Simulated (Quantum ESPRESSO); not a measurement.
# Core-hole calculation of the P L₃ edge in SnP (Fm-3m), part 2 of 3

What does one-electron theory with a core hole give for the P L₃ edge of SnP (Fm-3m)?

Quantum ESPRESSO 7.5; X-ray absorption near-edge structure, plane-wave PAW LDA, one-electron final states by a Lanczos continued fraction.

So far. Step 2 (The field without a hole): The mesh shows no gap, so the system is treated as a metal and the core electron is put at the Fermi level (neutral cell). Step 3 (Spectrum without a core hole, P atom 2): Main maxima below 24 eV (height): 0.4 eV (1.00), 13.2 eV (1.27), 15.9 eV (1.87), 18.8 eV (1.49), 21.0 eV (1.73), 21.9 eV (1.90) and 23.8 eV (2.30). At an L edge the dipole rule allows s and d final states: the first features are the absorber's empty s states, and d weight takes over some eV higher.

**6. The atom with a core hole**

Level of this step: all-electron atom with a core hole and its PAW potential, LDA, scalar-relativistic (Quantum ESPRESSO).

The frozen core must hold the hole, so the absorber gets a data set of its own.

File P.lda-n-kjpaw-2pch.ld1.in:

```
&input
   title='P', zed=15., rel=1, iswitch=3, dft='PZ',
   config='1s2 2s2 2p5 3s2 3p4 3d-1'
/
&inputp
   file_pseudopw='P.lda-n-kjpaw-2pch.UPF', author='',
   lpaw=.true.,
   pseudotype=3,
   lloc=-1,
   rcloc=1.8,
   which_augfun='PSQ',
   rmatch_augfun_nc=.true.,
   nlcc=.true.,
   new_core_ps=.true.,
   rcore=1.5,
   tm=.true.,
   zval=6,
   lgipaw_reconstruction=.true., use_paw_as_gipaw=.true.
/
6
3S  1  0  2.00  0.00  1.50  1.80  0.0
3S  1  0  0.00  6.00  1.50  1.80  0.0
3P  2  1  4.00  0.00  1.50  1.80  0.0
3P  2  1  0.00  3.00  1.50  1.80  0.0
3D  3  2  0.00  0.10  1.50  1.80  0.0
3D  3  2  0.00  0.30  1.50  1.80  0.0
```

Launch:

```console
> ld1.x < P.lda-n-kjpaw-2pch.ld1.in > P.lda-n-kjpaw-2pch.ld1.out
```

Log:

```text
     [... banner and references ...]
PAW data will be used for GIPAW calculation
     --------------------------- All-electron run ----------------------------

     P
     scalar relativistic calculation

     atomic number is 15.00
     dft =PZ   lsd =0 sic =0 latt =0  beta=0.20 tr2=1.0E-14
     Exchange-correlation= PZ
                           (   1   1   0   0   0   0   0)
     mesh =1147 r(mesh) = 101.18493 a.u. xmin = -7.00 dx = 0.01250
     1 Ry =  13.60569312 eV, c = 137.03599908

     n l     nl                  e(Ry)          e(Ha)          e(eV)
     1 0     1S 1( 2.00)      -154.9237       -77.4618     -2107.8440
     2 0     2S 1( 2.00)       -14.1549        -7.0774      -192.5869
     2 1     2P 1( 5.00)       -10.6890        -5.3445      -145.4306
[...]
final scf error:  2.8E-15 reached in  28 iterations

     Etot =    -672.123234 Ry,    -336.061617 Ha,   -9144.702468 eV

     Ekin =     673.673202 Ry,     336.836601 Ha,    9165.790846 eV
     Encl =   -1593.331198 Ry,    -796.665599 Ha,  -21678.375316 eV
     Eh   =     289.534178 Ry,     144.767089 Ha,    3939.313170 eV
     Exc  =     -41.999416 Ry,     -20.999708 Ha,    -571.431167 eV

     normalization and overlap integrals

     s(1S/1S) =  1.000000  <r> =   0.1039  <r2> =    0.0145  r(max) =   0.0675
     s(1S/2S) = -0.000937
     s(1S/3S) = -0.000298
     s(2S/2S) =  1.000000  <r> =   0.5097  <r2> =    0.3088  r(max) =   0.4135
     s(2S/3S) = -0.000155
     s(2P/2P) =  1.000000  <r> =   0.4680  <r2> =    0.2732  r(max) =   0.3471
     s(2P/3P) = -0.000110
     s(3S/3S) =  1.000000  <r> =   1.7596  <r2> =    3.6075  r(max) =   1.4615
     s(3P/3P) =  1.000000  <r> =   2.1117  <r2> =    5.3671  r(max) =   1.6355

[...]
final scf error:  2.8E-15 reached in  28 iterations

     Etot =    -672.123234 Ry,    -336.061617 Ha,   -9144.702468 eV

     Ekin =     673.673202 Ry,     336.836601 Ha,    9165.790846 eV
     Encl =   -1593.331198 Ry,    -796.665599 Ha,  -21678.375316 eV
     Eh   =     289.534178 Ry,     144.767089 Ha,    3939.313170 eV
     Exc  =     -41.999416 Ry,     -20.999708 Ha,    -571.431167 eV

     normalization and overlap integrals

     s(1S/1S) =  1.000000  <r> =   0.1039  <r2> =    0.0145  r(max) =   0.0675
     s(1S/2S) = -0.000937
     s(1S/3S) = -0.000298
     s(2S/2S) =  1.000000  <r> =   0.5097  <r2> =    0.3088  r(max) =   0.4135
     s(2S/3S) = -0.000155
     s(2P/2P) =  1.000000  <r> =   0.4680  <r2> =    0.2732  r(max) =   0.3471
     s(2P/3P) = -0.000110
     s(3S/3S) =  1.000000  <r> =   1.7596  <r2> =    3.6075  r(max) =   1.4615
     s(3P/3P) =  1.000000  <r> =   2.1117  <r2> =    5.3671  r(max) =   1.6355

     ------------------------ End of All-electron run ------------------------

     ---------------------- Testing the pseudopotential ----------------------

     P
     scalar relativistic calculation

     atomic number is 15.00   valence charge is  6.00
     dft = SLA  PZ   NOGX NOGC   lsd =0 sic =0 latt =0  beta=0.20 tr2=1.0E-14
     mesh =1147 r(mesh) = 101.18493 xmin = -7.00 dx = 0.01250

     n l     nl             e AE (Ry)        e PS (Ry)    De AE-PS (Ry)
     1 0     3S   1( 2.00)       -1.20062       -1.20062        0.00000
     2 1     3P   1( 4.00)       -0.52116       -0.52116        0.00000

     eps = 6.1E-15  iter =  3

     Etot =    -672.123234 Ry,    -336.061617 Ha,   -9144.702468 eV
     Etotps =   -56.659079 Ry,     -28.329540 Ha,    -770.886043 eV

     Ekin =      25.466126 Ry,      12.733063 Ha,     346.484297 eV
     Encl =     -56.545434 Ry,     -28.272717 Ha,    -769.339826 eV
     Ehrt =      16.419643 Ry,       8.209821 Ha,     223.400619 eV
     Ecxc =     -41.999414 Ry,     -20.999707 Ha,    -571.431133 eV
     (Ecc =      -0.453259 Ry,      -0.226629 Ha,      -6.166896 eV)

     ---------------------- End of pseudopotential test ----------------------
```

Wall time 1.1 s (1 MPI rank of Intel Xeon Platinum 8259CL at 2.50GHz (Skylake/Cascade Lake), shared host); peak memory 0.12 GiB.

**7. Supercell with XCH, P atom 2**

The holes are 5.6 Å apart. The excited electron is kept in the cell, where it fills the lowest empty states and screens the hole.

File scf.in:

```
&control
   calculation='scf', prefix='x', pseudo_dir='../pp', outdir='tmp', tprnfor=.true.
/
&system
   ibrav=0, nat=8, ntyp=3, nbnd=48
   ecutwfc=47, ecutrho=280
   occupations='smearing', smearing='mv', degauss=0.015
/
&electrons
   conv_thr=8.0e-08, electron_maxstep=120
   mixing_beta=0.5
/
ATOMIC_SPECIES
Sn 1.0 Sn.lda-dn-kjpaw.UPF
P0 1.0 P.lda-n-kjpaw-2pch.UPF
P 1.0 P.lda-n-kjpaw.UPF
CELL_PARAMETERS angstrom
  0.00000000 0.00000000 5.55867269
  5.55867269 0.00000000 0.00000000
  0.00000000 5.55867269 0.00000000
ATOMIC_POSITIONS crystal
Sn   0.50000000 0.50000000 0.50000000
Sn   0.50000000 0.00000000 0.00000000
Sn   0.00000000 0.00000000 0.50000000
Sn   0.00000000 0.50000000 0.00000000
P0   0.00000000 0.00000000 0.00000000
P    0.00000000 0.50000000 0.50000000
P    0.50000000 0.50000000 0.00000000
P    0.50000000 0.00000000 0.50000000
K_POINTS automatic
5 5 5 0 0 0
```

Launch:

```console
> OMP_NUM_THREADS=1 mpirun --oversubscribe --bind-to none -np 4 pw.x -nk 4 -in scf.in > scf.out
```

Log:

```text
     [... banner and references ...]
[banner, memory and clock lines left out]
using ibrav=0 with symmetry is DISCOURAGED, use correct ibrav instead

     G-vector sticks info

     bravais-lattice index     =            0
     lattice parameter (alat)  =      10.5044  a.u.
     unit-cell volume          =    1159.0706 (a.u.)^3
     number of atoms/cell      =            8
     number of atomic types    =            3
     number of electrons       =        77.00
     number of Kohn-Sham states=           48
     kinetic-energy cutoff     =      47.0000  Ry
     charge density cutoff     =     280.0000  Ry
     scf convergence threshold =      8.0E-08
     mixing beta               =       0.5000
     number of iterations used =            8  plain     mixing
     Exchange-correlation= SLA  PZ   NOGX NOGC
                           (   1   1   0   0   0   0   0)

     celldm(1)=  10.504369  celldm(2)=   0.000000  celldm(3)=   0.000000
     celldm(4)=   0.000000  celldm(5)=   0.000000  celldm(6)=   0.000000

     crystal axes: (cart. coord. in units of alat)
               a(1) = (   0.000000   0.000000   1.000000 )
               a(2) = (   1.000000   0.000000   0.000000 )
               a(3) = (   0.000000   1.000000   0.000000 )

     reciprocal axes: (cart. coord. in units 2 pi/alat)
               b(1) = (  0.000000  0.000000  1.000000 )
               b(2) = (  1.000000  0.000000  0.000000 )
               b(3) = (  0.000000  1.000000  0.000000 )

     PseudoPot. #1 for Sn:     Pseudo is Projector augmented-wave + core cor, Zval = 14.0

     ../pp/P.lda-n-kjpaw-2pch.UPF
     Pseudo is Projector augmented-wave + core cor, Zval =  6.0
[...]
Davidson diagonalization with overlap
     ethr =  3.88E-10,  avg # of iterations =  2.0

     End of self-consistent calculation

          k = 0.0000 0.0000 0.0000 (  6355 PWs)   bands (ev):

   -11.4480 -11.3748 -11.3748 -11.3622 -11.3622 -11.3622 -11.3372 -11.3372
   -11.3056 -11.3056 -11.3056 -11.2816 -11.2816 -11.2816 -11.2810 -11.2144
   -11.2144 -11.1743 -11.1743 -11.1743  -3.5891  -1.2890   0.1161   0.1161
     3.7837   3.7837   3.7837   4.4178   4.7307   4.7307   6.0643   6.0643
     6.0643   6.6880   6.6880   6.6880   7.8624   8.5793   8.5793   8.5793
    12.6297  12.6297  12.6297  15.7502  15.7502  15.7502  15.8465  15.8465

     [... bands of 9 further k-points ...]

     the Fermi energy is    10.2651 ev

!    total energy              =   -1942.24465943 Ry
     total all-electron energy =    -52094.780443 Ry
     estimated scf accuracy    <          2.5E-09 Ry
     smearing contrib. (-TS)   =      -0.00275706 Ry
     internal energy E=F+TS    =   -1942.24190237 Ry

     The total energy is F=E-TS. E is the sum of the following terms:
     one-electron contribution =    -201.50737565 Ry
     hartree contribution      =     159.01892612 Ry
     xc contribution           =    -207.77178290 Ry
     ewald contribution        =    -451.47566006 Ry
     one-center paw contrib.   =   -1240.50600987 Ry

     convergence has been achieved in   9 iterations

     Forces acting on atoms (cartesian axes, Ry/au):

     atom    1 type  1   force =     0.00000000    0.00000000    0.00000000
     atom    2 type  1   force =     0.00000000    0.00000000    0.00000000
     atom    3 type  1   force =     0.00000000    0.00000000    0.00000000
[...]
atom    7 type  3   force =     0.00000000    0.00000000    0.00000000
     atom    8 type  3   force =     0.00000000    0.00000000    0.00000000

     Total force =     0.000000     Total SCF correction =     0.000000

     XML data file, charge density, pseudopotentials, collected wavefunctions
```

Elapsed: 51 s, on 4 MPI ranks; peak memory 0.2 GiB.

Energy with the hole: -708785.596 eV, cores included.

**8. Spectrum with XCH, P atom 2**

The Lanczos recursion gives the spectrum without computing empty bands; each polarisation needs a run of its own on the full k mesh. xe0 is set between filled and empty states, and states below it are cut, here at the Fermi level, which holds the excited electron. The file of filecore holds the core orbital, taken from the hole-free data set.

File xspectra.in:

```
&input_xspectra
   calculation='xanes_dipole', edge='L3'
   prefix='x', outdir='tmp', xiabs=2, xe0=10.2651
   xonly_plot=.false., x_save_file='xanes.sav'
   xniter=3000, xcheck_conv=20, xerror=0.005
   xcoordcrys=.false., xepsilon(1)=1, xepsilon(2)=0, xepsilon(3)=0
/
&plot
   xnepoint=413, xemin=-10, xemax=45, terminator=.true., cut_occ_states=.true.
   xgamma=0.4
/
&pseudos
   filecore='../P.wfc'
/
&cut_occ
   cut_desmooth=0.1, cut_stepl=0.05, cut_stepu=0.05, cut_ierror=1e-5
/
6 6 6 0 0 0
```

Launch:

```console
> OMP_NUM_THREADS=1 mpirun --oversubscribe --bind-to none -np 4 xspectra.x -nk 4 -in xspectra.in > xspectra.out
```

Log:

```text
     [... banner and references ...]
Reading input_file

     calculation: xanes_dipole

     xepsilon  [cartesian coordinates]:   1.000000   0.000000   0.000000

     xonly_plot: FALSE
        => complete calculation: Lanczos + spectrum plot

     filecore (core-wavefunction file): ../P.wfc

     main plot parameters:
        cut_occ_states: TRUE
        gamma_mode:  constant
        -> using xgamma [eV]:  0.40
        xemin [eV]: -10.00
        xemax [eV]:  45.00
        xnepoint:  413
        xe0 [eV]:  10.265100 (energy zero read in input file)

     WARNING: variable ef_r is obsolete

                      Reading SCF save directory: x.save

     tmp/x.save/

     Exchange-correlation= PZ
                           (   1   1   0   0   0   0   0)

     G-vector sticks info

                           Getting the Fermi energy

     From SCF save directory:
        ehomo [eV]:   10.6025 (highest occupied level)
        elumo [eV]:   10.7368 (lowest occupied level)
        ef    [eV]:   10.6025

     -> ef (in eV) will be written in x_save_file

                           Energy zero of the spectrum

     -> ef will NOT be used as energy zero of the spectrum
       (because xe0 read in input file)

     G-vector sticks info

     bravais-lattice index     =            0
     lattice parameter (alat)  =      10.5044  a.u.
     unit-cell volume          =    1159.0706 (a.u.)^3
     number of atoms/cell      =            8
     number of atomic types    =            3
     number of electrons       =        77.00
     number of Kohn-Sham states=           48
     kinetic-energy cutoff     =      47.0000  Ry
     charge density cutoff     =     280.0000  Ry
     Exchange-correlation= PZ
                           (   1   1   0   0   0   0   0)

     celldm(1)=  10.504369  celldm(2)=   0.000000  celldm(3)=   0.000000
     celldm(4)=   0.000000  celldm(5)=   0.000000  celldm(6)=   0.000000

     crystal axes: (cart. coord. in units of alat)
               a(1) = (   0.000000   0.000000   1.000000 )
               a(2) = (   1.000000   0.000000   0.000000 )
               a(3) = (   0.000000   1.000000   0.000000 )

     reciprocal axes: (cart. coord. in units 2 pi/alat)
               b(1) = (  0.000000  0.000000  1.000000 )
               b(2) = (  1.000000  0.000000  0.000000 )
               b(3) = (  0.000000  1.000000  0.000000 )

     PseudoPot. #1 for Sn:     Pseudo is Projector augmented-wave + core cor, Zval = 14.0

     ../pp/P.lda-n-kjpaw-2pch.UPF
     Pseudo is Projector augmented-wave + core cor, Zval =  6.0
     Shape of augmentation charge: PSQ
     Using radial grid of 1147 points,  6 beta functions with:
                l(1) =   0
                l(2) =   0
                l(3) =   1
                l(4) =   1
                l(5) =   2
[...]
Q(r) pseudized with 0 coefficients

     ../pp/P.lda-n-kjpaw.UPF
     Pseudo is Projector augmented-wave + core cor, Zval =  5.0
     Shape of augmentation charge: PSQ
     Using radial grid of 1147 points,  6 beta functions with:
[...]
l(4) =   1
                l(5) =   2
                l(6) =   2
     Q(r) pseudized with 0 coefficients

     atomic species   valence    mass     pseudopotential
     Sn               14.00     1.00000     Sn( 1.00)
     P0                6.00     1.00000     P ( 1.00)
     P                 5.00     1.00000     P ( 1.00)

     48 Sym. Ops., with inversion, found

   Cartesian axes

     site n.     atom                  positions (alat units)
         1        Sn     tau(   1) = (   0.5000000   0.5000000   0.5000000  )
         2        Sn     tau(   2) = (   0.0000000   0.0000000   0.5000000  )
         3        Sn     tau(   3) = (   0.0000000   0.5000000   0.0000000  )
         4        Sn     tau(   4) = (   0.5000000   0.0000000   0.0000000  )
         5        P0     tau(   5) = (   0.0000000   0.0000000   0.0000000  )
         6        P      tau(   6) = (   0.5000000   0.5000000   0.0000000  )
[...]
number of k points=   216  Marzari-Vanderbilt smearing, width (Ry)=  0.0150

     Number of k-points >= 100: set verbosity='high' to print them.

     Dense  grid:    91911 G-vectors     FFT dimensions: (  60,  60,  60)

     Smooth grid:    50541 G-vectors     FFT dimensions: (  45,  45,  45)

     The potential is recalculated from file :
     tmp/x.save/charge-density

     Starting wfcs are   52 atomic wfcs
     Checking if some PAW data can be deallocated...

               Reading core wavefunction file for the absorbing atom

     ../P.wfc successfully read

                              Attributing the PAW radii
                     for the absorbing atom [units: Bohr radius]

        PAW proj 1: r_paw(l= 0)= 2.70  (1.5*r_cut)
        PAW proj 2: r_paw(l= 0)= 2.70  (1.5*r_cut)
        PAW proj 3: r_paw(l= 1)= 2.70  (1.5*r_cut)
        PAW proj 4: r_paw(l= 1)= 2.70  (1.5*r_cut)
        PAW proj 5: r_paw(l= 2)= 2.70  (1.5*r_cut)
        PAW proj 6: r_paw(l= 2)= 2.70  (1.5*r_cut)

        NB: The calculation will not necessary use all these r_paw values.
            - For a edge in the electric-dipole approximation,
              only the r_paw(l=1) values are used.
            - For a K edge in the electric-quadrupole approximation,
              only the r_paw(l=2) values are used.

            - For a L2 or L3 edge in the electric-quadrupole approximation,

              all projectors (s, p and d) are used.

     init_gipaw_1: projectors nearly linearly dependent:
     ntyp =  2, l/n1/n2 =  2 2 1  0.99882209
     init_gipaw_1: projectors nearly linearly dependent:
     ntyp =  3, l/n1/n2 =  2 2 1  0.99909685

                          Starting XANES calculation
                     in the electric dipole approximation
     Method of calculation based on the Lanczos recursion algorithm
        - STEP 1: Construction of a kpoint-dependent Lanczos basis,
          in which the Hamiltonian is tridiagonal (each 'iter'
          corresponds to the calculation of one more Lanczos vector)
        - STEP 2: Calculation of the cross-section as a continued fraction
          averaged over the k-points.

     ... Begin STEP 1 ...

        Radial transition matrix element(s) used in the calculation of the
        initial vector of the Lanczos basis (|tilde{phi}_abs> normalized)
l =  2    Radial matrix element proj. ( 1)=    0.29801311
l =  2    Radial matrix element proj. ( 2)=    0.31401742
l =  0    Radial matrix element proj. ( 1)=    0.16726973
l =  0    Radial matrix element proj. ( 2)=    0.10139526
NB: the    54 k-point are not all listed below because npool=  4

               Lanczos Number                 1  of            4

        |-------------------------------------------------------------
        ! k-point #     1:  ( 0.0000,  0.0000,  0.0000),  0.0093,   1
        |-------------------------------------------------------------
        |   Norm of the initial Lanczos vector: 0.24166683E+00
        |   Estimated error at iter     20:   0.99551769
        |   Estimated error at iter     40:   0.38043808
        |   Estimated error at iter     60:   0.29487807
        |   Estimated error at iter     80:   0.15085062
        |   Estimated error at iter    100:   0.19545735
[...]
!   => CONVERGED at iter    220 with error=  0.00252001
        |-------------------------------------------------------------
        ! k-point #     2:  ( 0.0000,  0.1667,  0.0000),  0.0093,   1
        |-------------------------------------------------------------
        |   Norm of the initial Lanczos vector: 0.24160800E+00
[...]
|   Estimated error at iter    360:   0.00953890
        |   Estimated error at iter    380:   0.00680057
        |   Estimated error at iter    400:   0.01242210
        !   => CONVERGED at iter    420 with error=  0.00409993
        |-------------------------------------------------------------
     [... 213 further k-points ...]
        ! k-point #    54:  ( 0.3333,  0.8333,  0.1667),  0.0093,   1
        |-------------------------------------------------------------
        |   Norm of the initial Lanczos vector: 0.24153506E+00

     Results of STEP 1 successfully written in x_save_file
     x_save_file name:
     ->  xanes.sav
     x_save_file version:  2

     ... End STEP 1 ...

     ... Begin STEP 2 ...

     The spectrum is calculated using the following parameters:
        xe0 [eV]:   10.2651
        the occupied states are elimintate from the spectrum
        xemin [eV]: -10.00
        xemax [eV]:  45.00
        xnepoint:  413
        constant broadening parameter [eV]:    0.400
        Core level energy [eV]:  -135.0
         (from electron binding energy of neutral atoms in X-ray data booklet)

     Cross-section successfully written in xanes.dat

     ... End STEP 2 ...

                                END JOB XSpectra
```

It took 18 min on 4 MPI ranks; peak memory 0.15 GiB.

The P L₃ spectrum, P atom 2, excited-electron core hole (neutral cell) (energy from the energy zero of the input (xe0, at the border of filled and empty states); intensity scaled to a mean of 1 over the first 20 eV; the points at xe0, where the cut of filled states can leave a spike, are interpolated):

```tsv
E (eV)	intensity
-2.0	0.05
-1.5	0.07
-1.0	0.10
-0.5	0.19
0.0	0.53
0.5	0.81
1.0	0.60
1.5	0.43
2.0	0.40
2.5	0.59
3.0	0.78
3.5	0.78
4.0	0.80
4.5	0.85
5.0	0.79
5.5	0.71
6.0	0.64
6.5	0.75
7.0	0.73
7.5	0.75
8.0	0.79
8.5	0.72
9.0	0.70
9.5	0.76
10.0	0.88
10.5	0.92
11.0	0.92
11.5	1.01
12.0	1.16
12.5	1.29
13.0	1.23
13.5	1.15
14.0	1.13
14.5	1.18
15.0	1.47
15.5	1.72
16.0	1.77
16.5	1.52
17.0	1.40
17.5	1.49
18.0	1.37
18.5	1.28
19.0	1.20
19.5	1.54
20.0	1.58
20.5	1.71
21.0	1.77
21.5	1.67
22.0	1.65
22.5	1.72
23.0	2.09
23.5	2.39
24.0	2.19
24.5	2.05
25.0	2.00
25.5	1.87
26.0	1.86
26.5	1.93
27.0	1.72
27.5	1.41
28.0	1.31
28.5	1.53
29.0	1.70
29.5	1.23
30.0	1.14
30.5	1.17
31.0	1.16
31.5	1.23
32.0	1.33
```

Main maxima below 24 eV (height): 0.4 eV (0.81), 10.3 eV (0.96), 12.7 eV (1.30), 15.8 eV (1.81), 17.5 eV (1.49), 21.0 eV (1.77) and 23.6 eV (2.41). 

The total-energy difference is 129.28 eV. Two terms are added: -0.90 eV, since the hole is spin-paired here and a spin-polarised one costs that much less in the free atom (computed apart); −0.29 eV, a third of the tabulated L₂–L₃ splitting, since the scalar-relativistic hole is their mean. The photon energy is then 128.09 eV. The functional leaves an error of a few eV in such absolute values.

[end of part 2 of 3]

[Banner, clock and machine lines of the logs are left out without a mark of their own.]

[Logs are printed without paths, hosts, clocks, repeated set-up lines and the standing remarks that a program may print on its own settings, such as how far it seeks lower states.]

[Hosts, paths, dates, database ids (printed as entryN), source tags and the programs' standing remarks are cut or masked in the printed files.]

[Lists of maxima count a maximum above −3 eV only where it reaches 4 % of the highest in the window and stands out from its surroundings by 2 % of it (1.5 % where it reaches 55 %); shoulders and weaker maxima are passed over, and of the rest the first, up to two pre-edge ones and the few strongest are named.]
